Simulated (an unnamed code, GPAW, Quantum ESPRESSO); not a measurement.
**Al2O3: valence-band photoemission**

What would valence photoemission of Al2O3 look like, and what sets its shape?

Main program and level: unnamed code, Quantum ESPRESSO 7.5 and GPAW 26.7.0; DFT, PBE, plane-wave PAW, default files, scalar-relativistic, in the first sound run; inputs show where later runs differ.

Experimental background.

For Al2O3, alpha (corundum) (high-purity reference sample), “Multi-petahertz electron interference in Cr:Al2O3 solid-state material” (2018, pmc:5906618) quotes earlier work: band gap (optical band gap of host from absorption) 8.7 eV [literature value quoted for a high-purity sample; optical absorption edge, temperature …].

### 1. Set-up

It takes space group R-3c (No. 167, trigonal). Conventional cell: a = 4.760 Å, b = 4.760 Å, c = 12.996 Å, α = 90.00°, β = 90.00°, γ = 120.00°. Nearest to Al lie 6 O at 1.85 to 1.97 Å. Nearest to O lie 4 Al at 1.85 to 1.97 Å. Farther neighbours and most contacts between anions are not listed.

Coordinates:

```cif
data_structure
_symmetry_space_group_name_H-M 'P 1'
_symmetry_Int_Tables_number 1
_cell_length_a 5.1302
_cell_length_b 5.1302
_cell_length_c 5.1302
_cell_angle_alpha 55.287
_cell_angle_beta 55.287
_cell_angle_gamma 55.287
_cell_volume 85.02
loop_
_atom_site_label
_atom_site_type_symbol
_atom_site_fract_x
_atom_site_fract_y
_atom_site_fract_z
_atom_site_occupancy
Al1 Al 0.85216 0.85216 0.85216 1
Al2 Al 0.64784 0.64784 0.64784 1
Al3 Al 0.14784 0.14784 0.14784 1
Al4 Al 0.35216 0.35216 0.35216 1
O5 O 0.05668 0.75000 0.44332 1
O6 O 0.75000 0.44332 0.05668 1
O7 O 0.44332 0.05668 0.75000 1
O8 O 0.94332 0.25000 0.55668 1
O9 O 0.25000 0.55668 0.94332 1
O10 O 0.55668 0.94332 0.25000 1
```

### 2. Self-consistent run, DOS and bands

First the ground state, then the DOS by atom and shell, which the cross sections turn into spectra. The DOS is taken on a denser mesh than the density.

Input file input.yaml:

```yaml
crystal:
  lattice:
    - [2.38025, 1.3742379782, 4.3318666667]
    - [-2.38025, 1.3742379782, 4.3318666667]
    - [0.0, -2.7484759565, 4.3318666667]
  atoms:
    - { symbol: Al, position: [0.85216, 0.85216, 0.85216] }
    - { symbol: Al, position: [0.64784, 0.64784, 0.64784] }
    - { symbol: Al, position: [0.14784, 0.14784, 0.14784] }
    - { symbol: Al, position: [0.35216, 0.35216, 0.35216] }
    - { symbol: O, position: [0.05668, 0.75, 0.44332] }
    - { symbol: O, position: [0.75, 0.44332, 0.05668] }
    - { symbol: O, position: [0.44332, 0.05668, 0.75] }
    - { symbol: O, position: [0.94332, 0.25, 0.55668] }
    - { symbol: O, position: [0.25, 0.55668, 0.94332] }
    - { symbol: O, position: [0.55668, 0.94332, 0.25] }
kpoints:
  mp_grid: { grid: [6, 6, 6] }
  band_path:
    path:
      - [[0.0, 0.0, 0.0], [0.5, 0.5, 0.5], [0.76624, 0.23376, 0.5]]
      - [[0.5, -0.23376, 0.23376], [0.5, 0.0, 0.0], [0.0, 0.0, 0.0], [0.36688, -0.36688, 0.0]]
      - [[0.63312, 0.0, 0.36688], [0.5, 0.0, 0.5], [0.0, 0.0, 0.0]]
    npoints: 12
scf:
  occupations: { method: fermi_dirac, width: 0.02 }
  n_extra_bands: 24
hamiltonian:
  xc: pbe
  pseudopotentials: { kind: paw }
output:
  forces: true
  stress: true
  dos:
    projected: true
    de: 0.05
    e_range: [-28, 12]
    nscf_kmesh: { grid: [10, 10, 10] }
  fatbands: true
```

Started as:

```sh
> dft run input.yaml --threads 2 --pin off --max-ram 6144MiB --backend cpu --events-out ev --progress --plain --runs-dir out
```

Numbers of over 12 decimals in the logs are rounded to 6 here.

The log of the run:

```text
scf.n_extra_bands = 24 over 24 filled bands (N_el = 48.0): the run solves 48 bands
Engine: dft, aarch64-unknown-linux-gnu
Pseudopotentials: kind: paw
Pseudopotential: Al, paw, valence charge 3, recommended cutoff 420 eV (normal), Al.paw
Pseudopotential: O, paw, valence charge 6, recommended cutoff 420 eV (normal), O.paw
Functional definition: PBE
  parameter kappa = 0.804
  parameter beta = 0.066725
  exchange = pbe_x(kappa = kappa, mu = beta*pi^2/3)
  correlation = pbe_c(beta = beta)
Crystal: 10 atoms, lattice volume = 85.018 Å³
Basis set: ecut = 420 eV, 1653 PW (Γ), exchange–correlation on 72×72×72 points (8 copies of the dense FFT grid, shifted against one another)
Bands: 48, of which v1, the nominal top of the filled ones, is band 24 counted from 1 (23 counted from 0)
Symmetry: 12 space group operations
Space group: R-3c (ITA 167), of the structure as read, at distance tolerance 4.4e-5 Å
k-points: 32 of 216
Non-local potential: Al, projectors of the file, l = 0: 2, l = 1: 2, l = 2: 1
Non-local potential: O, projectors of the file, l = 0: 2, l = 1: 2, l = 2: 1
PAW form: soft (Blöchl's): semilocal exchange-correlation on the pseudo side does not see the compensation charge
PAW one-centre angular grid: Al, 110 points (default); XC on 64 Gauss nodes
PAW one-centre angular grid: O, 110 points (default); XC on 64 Gauss nodes
Initial density: superposition of atomic densities (neutral atoms: chi_scale 0, normalization atom), corrected by the library's trained network
Initial wavefunctions: pseudopotential atomic-orbital guess
Functional: x = pbe(κ = 0.804, μ = 0.219515), c = pbe(β = 0.066725)
SCF iter   1: F=—  HF=-5569.549551 eV  |F-HF|=—  |Δ(HF+E_count)|=         —  Δρ=1.69e-3  dr2=1.15e-3  ethr=1.77e-3  ⟨swp⟩=5.9  Hψ=7505  notcnv=0  defer=143
preconditioner: auto → Resta (q_TF=auto, 2.480 Å⁻¹)  ε∞=2.8  [insulator: Δε(μ)=6.209 eV  Ē_g=20.702 eV  σ=0.020 eV  W_gap=1.00  n_scr=20 (ndim 8)  ℏωp=27.9 eV  f_vac=0.000  D(μ)=0.00/eV (n_scr^D=0)  ε∞_Penn≈2.8]
SCF iter   2: F=—  HF=-5569.550219 eV  |F-HF|=—  |Δ(HF+E_count)|=   6.69e-4  Δρ=9.15e-4  dr2=3.17e-4  ethr=2.40e-6  ⟨swp⟩=2.1  Hψ=2691  notcnv=0  defer=513
SCF iter   3: F=—  HF=-5569.550831 eV  |F-HF|=—  |Δ(HF+E_count)|=   6.12e-4  Δρ=1.55e-4  dr2=9.74e-6  ethr=6.61e-7  ⟨swp⟩=2.0  Hψ=1845  notcnv=0  defer=513
SCF iter   4: F=—  HF=-5569.550867 eV  |F-HF|=—  |Δ(HF+E_count)|=   3.65e-5  Δρ=4.62e-5  dr2=1.17e-6  ethr=2.03e-8  ⟨swp⟩=2.5  Hψ=1732  notcnv=0  defer=513
iter 5 did not close the SCF: its close was put off for the readings that it lacked (scf_convergence_deferred on its scf_iter line)
SCF iter   5: F=-5569.550868 eV  HF=-5569.550868 eV  |F-HF|=2.05e-9  |Δ(HF+E_count)|=   9.60e-7  Δρ=9.24e-6  dr2=4.85e-8  ethr=2.44e-9  ⟨swp⟩=2.5  Hψ=1774  notcnv=0  defer=513
SCF iter   6: F=-5569.550868 eV  HF=-5569.550868 eV  |F-HF|=1.98e-10  |Δ(HF+E_count)|=   1.05e-8  Δρ=1.71e-6  dr2=1.78e-9  ethr=1.01e-10  ⟨swp⟩=9.1  Hψ=8151  notcnv=0
SCF 1 converged in 6 iterations: F = -5569.550868 eV  dr2 = 1.78e-9
  greatest PAW one-centre occupation: 0.859 electrons in one spin orbital (limit 2), on the O atom at site 9 (counted from 0), in its partial waves of l = 0
NSCF: frozen V_eff on 87 k-points
NSCF: frozen V_eff on 116 k-points
SCF converged after 6 iterations
Free energy (F): -5569.550868 eV
Harris-Foulkes:  -5569.550868 eV  (|F-HF|=1.98e-10)
Internal energy: -5569.550868 eV  (E = F + TS)
E sigma→0 (E₀):  -5569.550868 eV
Fermi energy:    10.868631 eV
--- Per-component energies (eV) ---
  E_band       = 66.965615
  E_kinetic    = 1184.757134
  E_local      = -1979.098179  (includes V_loc(G=0)·N_el)
  E_nonlocal   = 324.568378
  E_hartree    = 734.069965
  E_xc         = -613.961181
  E_vxc        = -697.573874  (∫ρ·V_xc dr)
  E_paw        = -2822.171591  (= ΣΔE_a)
  E_vpaw       = -233.841860  (= ΣTr[D̂ρ^β])
  E_aug_tail   = 0.015174  (compensation charges beyond the density's cutoff)
  E_ewald      = -2397.730569
  E_smearing   = -0.000000  (= −TS)
  E_closure    = 0.000000  (closes the sum)
  Σ components = -5569.550868   (vs F -5569.550868, Δ=0.00e0)
--- Forces (eV/Å), atoms counted from 1 ---
  atom   1  Al     0.00000000     0.00000000    -0.02901389
  atom   2  Al     0.00000000    -0.00000000     0.02901389
  atom   3  Al    -0.00000000    -0.00000000     0.02901389
  atom   4  Al    -0.00000000     0.00000000    -0.02901389
  atom   5  O     -0.01254486    -0.02172833    -0.00000000
  atom   6  O     -0.01254486     0.02172833     0.00000000
  atom   7  O      0.02508972     0.00000000     0.00000000
  atom   8  O      0.01254486     0.02172833     0.00000000
  atom   9  O      0.01254486    -0.02172833    -0.00000000
  atom  10  O     -0.02508972     0.00000000     0.00000000
  max |Σ_I F_I| component: 9.25e-18 eV/Å
--- Stress (GPa, compression-positive) ---
        7.538135       0.000000      -0.000000
        0.000000       7.538135       0.000000
        0.000000       0.000000       6.951243
  P = ⅓ Tr σ = 7.3425 GPa (73.425 kbar)
--- Band table (eV; the first three rows and the last of 32) ---
  k-point 0: bands = [... 20 lower, 7.2533, 7.7066, 7.7066, 7.7509, 13.9678, 16.9105, 18.5126, 19.2898, ... 20 higher]
  k-point 1: bands = [... 20 lower, 7.0658, 7.4032, 7.6666, 7.7001, 14.5977, 17.4177, 18.0775, 18.9780, ... 20 higher]
  k-point 2: bands = [... 20 lower, 6.9074, 7.1998, 7.5192, 7.5646, 15.9118, 17.5684, 17.9221, 18.2813, ... 20 higher]
  k-point 31: bands = [... 20 lower, 7.3683, 7.3683, 7.3683, 7.3683, 16.4293, 16.4293, 18.8590, 18.8590, ... 20 higher]
```

Run time: 23 s. Hardware: 2 threads of Arm Neoverse V2, shared host; peak memory 0.47 GiB.

Reading the cycles: dr2 is the Hartree energy of the density residual (eV), the measure of convergence; HF is the Harris–Foulkes estimate of the energy, which meets the free energy F at convergence.

This step gave:

| Item | Value |
| --- | --- |
| free energy | -5569.5509 eV |
| Fermi energy | 10.87 eV |
| symmetry operations | 12 |
| pressure | 7.343 GPa |
| gap on the k-mesh | 6.217 eV |
| zero of energy | valence-band maximum |
| share of occupied states in no projected shell | 0.0072 of the occupied states in the window |
| gap on the path | 6.217 eV |
| least direct gap on the path | 6.217 eV |
| valence top on path | 0 eV |

Electronic bands along the path, in eV, zero at the valence-band maximum; v1 is the highest filled band, c1 the lowest empty one:

```
     point     v4     v3     v2     v1
         Γ  -0.50  -0.04  -0.04   0.00
   halfway  -0.51  -0.51  -0.11  -0.11
         T  -0.38  -0.38  -0.38  -0.38
   halfway  -0.85  -0.85  -0.54  -0.54
        H2  -0.85  -0.85  -0.51  -0.51
jump to H0  -0.85  -0.85  -0.51  -0.51
   halfway  -0.84  -0.84  -0.32  -0.32
         L  -0.91  -0.91  -0.27  -0.27
   halfway  -0.77  -0.45  -0.15  -0.11
         Γ  -0.50  -0.04  -0.04   0.00
   halfway  -0.85  -0.53  -0.17  -0.09
        S0  -0.89  -0.84  -0.56  -0.29
jump to S2  -0.89  -0.84  -0.56  -0.29
   halfway  -0.95  -0.84  -0.74  -0.27
         F  -1.03  -0.92  -0.74  -0.26
   halfway  -0.97  -0.60  -0.26  -0.17
         Γ  -0.50  -0.04  -0.04   0.00
```

Of the projections kept (Al s, Al p, O p, not projected), the largest for each band there; the rest of the weight can lie on other orbitals:

```
point        v4        v3        v2        v1
    Γ  O p 0.96  O p 0.98  O p 0.98  O p 0.96
    T  O p 0.98  O p 0.98  O p 0.98  O p 0.98
   H2  O p 0.96  O p 0.96  O p 0.96  O p 0.96
   H0  O p 0.96  O p 0.96  O p 0.96  O p 0.96
    L  O p 0.94  O p 0.94  O p 0.96  O p 0.96
    Γ  O p 0.96  O p 0.98  O p 0.98  O p 0.96
```

The DOS has structure finer than the step of the table below, so its rows give means over 2 eV, whole bins alone (the curve runs from -20.7 to 15.1 eV). Peaks (eV: height): total -16.3: 14.3, -2.3: 8.78, -1.3: 13.6, -0.3: 11.4; O 2p -4.0: 5.53, -2.3: 7.68, -1.3: 12.9, -0.3: 11.0; Al 3p 9.9: 1.93, 11.5: 2.12, 12.9: 2.57, 14.9: 4.44; Al 3s 9.9: 1.48, 10.3: 1.50, 10.6: 1.64, 11.5: 1.23; O 2s -16.3: 13.1.

DOS against E, zero at the valence-band maximum; means over each step; values in states/eV/cell:

```
E (eV)   total     O 2p    Al 3p   Al 3s    O 2s
   -18    2.43   0.0209    0.622   0.223    1.56
   -16    3.53  0.00936    0.497  0.0668    2.94
   -14       0        0        0       0       0
   -12       0        0        0       0       0
   -10       0        0        0       0       0
    -8       0        0        0       0       0
    -6    3.26     2.44    0.298   0.419  0.0969
    -4    4.09     3.25    0.557   0.117   0.136
    -2    6.85     6.21    0.397  0.0954  0.0689
     0    3.79     3.64   0.0769  0.0231  0.0113
     2       0        0        0       0       0
     4       0        0        0       0       0
     6  0.0361  0.00193  0.00413  0.0156  0.0142
     8   0.486   0.0691    0.133   0.117   0.158
    10    4.03    0.443     1.43    1.09   0.578
    12    4.03    0.411     1.61   0.796   0.191
    14    5.31    0.586     2.20   0.636  0.0859
```

Simulated valence spectra by photon energy, shown to 13 eV, since a deeper line would dwarf them at some energies; the 100 % can be that line's tail at the edge; this run's widths, added to any smearing of the DOS itself: Gaussian 0.35 eV, Lorentzian 0.05 eV plus 0.05 an eV of depth. Table of intensity by binding energy, zero at the valence-band maximum; values in % of the maximum within 13 eV:

```
binding energy (eV)  21.2 eV  60 eV  1486.7 eV  2984.3 eV  5414.7 eV
               -1.0     1.09   1.12       2.03       1.74       1.55
               -0.5     2.10   2.14       2.90       2.29       1.95
                0.0     27.6   27.5       21.1       12.1       8.03
                0.5     95.4   95.2       72.3       40.9       26.6
                1.0     86.3   86.2       67.7       39.1       25.9
                1.5     93.9   94.1       78.7       47.7       33.1
                2.0     68.6   69.1       71.4       50.2       39.9
                2.5     56.1   56.9       68.7       52.2       44.0
                3.0     39.4   40.3       60.5       49.6       43.5
                3.5     35.3   36.4       63.2       53.4       47.5
                4.0     44.1   45.6       79.1       67.1       59.8
                4.5     33.5   34.6       59.0       50.1       45.0
                5.0     35.4   36.8       76.8       70.2       66.1
                5.5     34.4   35.8       89.0       87.2       85.8
                6.0     36.6   37.8       96.5       97.0       97.4
                6.5     17.0   17.5       45.6       46.5       47.2
                7.0     4.44   4.64       13.9       14.1       14.2
                7.5     1.78   1.93       7.41       7.48       7.35
                8.0     1.05   1.20       6.00       6.08       5.92
                8.5    0.722  0.869       5.65       5.75       5.58
                9.0    0.535  0.692       5.75       5.88       5.69
                9.5    0.416  0.590       6.12       6.29       6.08
               10.0    0.335  0.531       6.73       6.94       6.71
               10.5    0.276  0.501       7.59       7.84       7.58
               11.0    0.233  0.495       8.75       9.06       8.75
               11.5        -  0.511       10.3       10.7       10.3
               12.0        -  0.550       12.4       12.9       12.4
               12.5        -  0.619       15.3       15.9       15.4
```

Maxima picked by a test of local sharpness, so broad peaks and shoulders can be missing; peaks within 0.45 eV of a curve's cut are left out. Valence peaks, by row:

```
photon energy (eV)  binding energy (eV)  height (% of the maximum within 13 eV)  main shell  its share (%)
              21.2                5.821                                   38.12        O 2p          98.29
              21.2                4.921                                   35.57        O 2p          99.12
              21.2                4.021                                   44.31        O 2p          99.48
              21.2                1.321                                     100        O 2p           99.9
              21.2               0.5212                                   95.64        O 2p          99.91
                60                16.62                                   26.47        O 2s          95.19
                60                5.821                                   39.47        O 2p          94.32
                60                4.921                                   36.91        O 2p          94.89
                60                4.021                                   45.81        O 2p           95.6
                60                1.321                                     100        O 2p          99.23
                60               0.5212                                   95.43        O 2p          99.47
              1487                16.62                                   856.4        O 2s          98.32
              1487                5.821                                     100       Al 3s          44.75
              1487                4.021                                   79.27        O 2s          46.34
              1487                2.221                                   75.11        O 2p          55.97
              1487                1.371                                   80.63        O 2p          77.46
              1487               0.5712                                   72.75        O 2p          82.17
              2984                16.62                                   890.5        O 2s          98.31
              2984                5.871                                     100       Al 3s          58.16
              2984                4.021                                   67.13        O 2s           56.9
              2984                2.271                                   55.01        O 2s          37.11
              2984                1.421                                   47.83        O 2p          58.71
              2984               0.6212                                   41.24        O 2p          65.93
              5415                16.62                                   859.2        O 2s           98.2
              5415                5.871                                     100       Al 3s           65.5
              5415                3.971                                   59.88        O 2s          62.01
              5415                2.321                                   45.25        O 2s          43.71
              5415               0.6212                                   26.76        O 2p          47.32
```

The intensity has structure finer than the step of the table below, so its rows give means over 1 eV, whole bins alone (the curve runs from -20.7 to 1.40 eV). Peaks (eV: height): Al K-beta -17.0: 99.8, -4.1: 79.1; Al K-beta, E along x -16.9: 106, -4.1: 75.9; Al K-beta, E along y -16.9: 106, -4.1: 75.9; Al K-beta, E along z -17.0: 88.4, -4.2: 86.5, -2.4: 74.4; Al L2,3 -18.1: 31.8, -6.0: 99.7.

Shapes are the site's partial DOS without matrix elements, which overweights lines from ligand s bands. Intensity against emission energy less the core level's binding energy, zero at the valence-band maximum; means over each step; 7 of 9 lines; values in % of the unpolarised maximum:

```
emission energy less the core level's binding energy (eV)  Al K-beta  Al K-beta, E along x  Al K-beta, E along y  Al K-beta, E along z  Al L2,3     O K  O K, E along x
                                                      -20       11.4                  11.6                  11.6                  11.0     5.14  0.0897          0.0917
                                                      -19       31.7                  32.0                  32.0                  31.1     20.2   0.160           0.166
                                                      -18       68.9                  69.6                  69.6                  67.4     30.2   0.287           0.301
                                                      -17       94.7                  99.5                  99.5                  85.1     22.7   0.318           0.318
                                                      -16       51.0                  53.3                  53.3                  46.3     10.5   0.212           0.209
                                                      -15       15.5                  16.1                  16.1                  14.2     2.66   0.162           0.162
                                                      -14       7.02                  7.29                  7.29                  6.47     1.28   0.176           0.178
                                                      -13       4.21                  4.37                  4.37                  3.91    0.836   0.212           0.213
                                                      -12       3.02                  3.12                  3.12                  2.81    0.662   0.268           0.270
                                                      -11       2.50                  2.58                  2.58                  2.33    0.623   0.356           0.358
                                                      -10       2.41                  2.49                  2.49                  2.24    0.709   0.505           0.506
                                                       -9       2.78                  2.90                  2.90                  2.54     1.02   0.797           0.794
                                                       -8       4.22                  4.50                  4.50                  3.65     2.14    1.57            1.53
                                                       -7       11.8                  13.4                  13.4                  8.59     16.3    7.08            6.37
                                                       -6       42.3                  48.4                  48.4                  30.1     84.1    32.3            32.4
                                                       -5       65.3                  61.1                  61.1                  73.6     42.2    35.1            37.3
                                                       -4       73.8                  71.4                  71.4                  78.7     20.1    40.4            41.5
                                                       -3       59.6                  57.4                  57.4                  63.9     18.6    43.8            43.1
                                                       -2       56.4                  53.4                  53.4                  62.5     17.6    74.0            79.5
                                                       -1       34.5                  32.6                  32.6                  38.3     8.04    93.8            90.8
                                                        0       12.0                  10.9                  10.9                  14.3     4.66    41.3            36.6
```

(Part 1 of 7 ends here.)

[Logs are printed without paths, hosts, clocks, repeated set-up lines and the standing remarks that a program may print on its own settings, such as how far it seeks lower states.]

[Hosts, paths, dates, database ids (printed as entryN), source tags and the programs' standing remarks are cut or masked in the printed files.]

[Maps of the electrostatic potential energy from the unnamed code leave out the sawtooth potential of an applied field or a dipole correction, so their vacuum need not be flat; work functions include it.]

[Peak lists hold at most the 14 tallest peaks of each spectrum; further lines can be left out.]
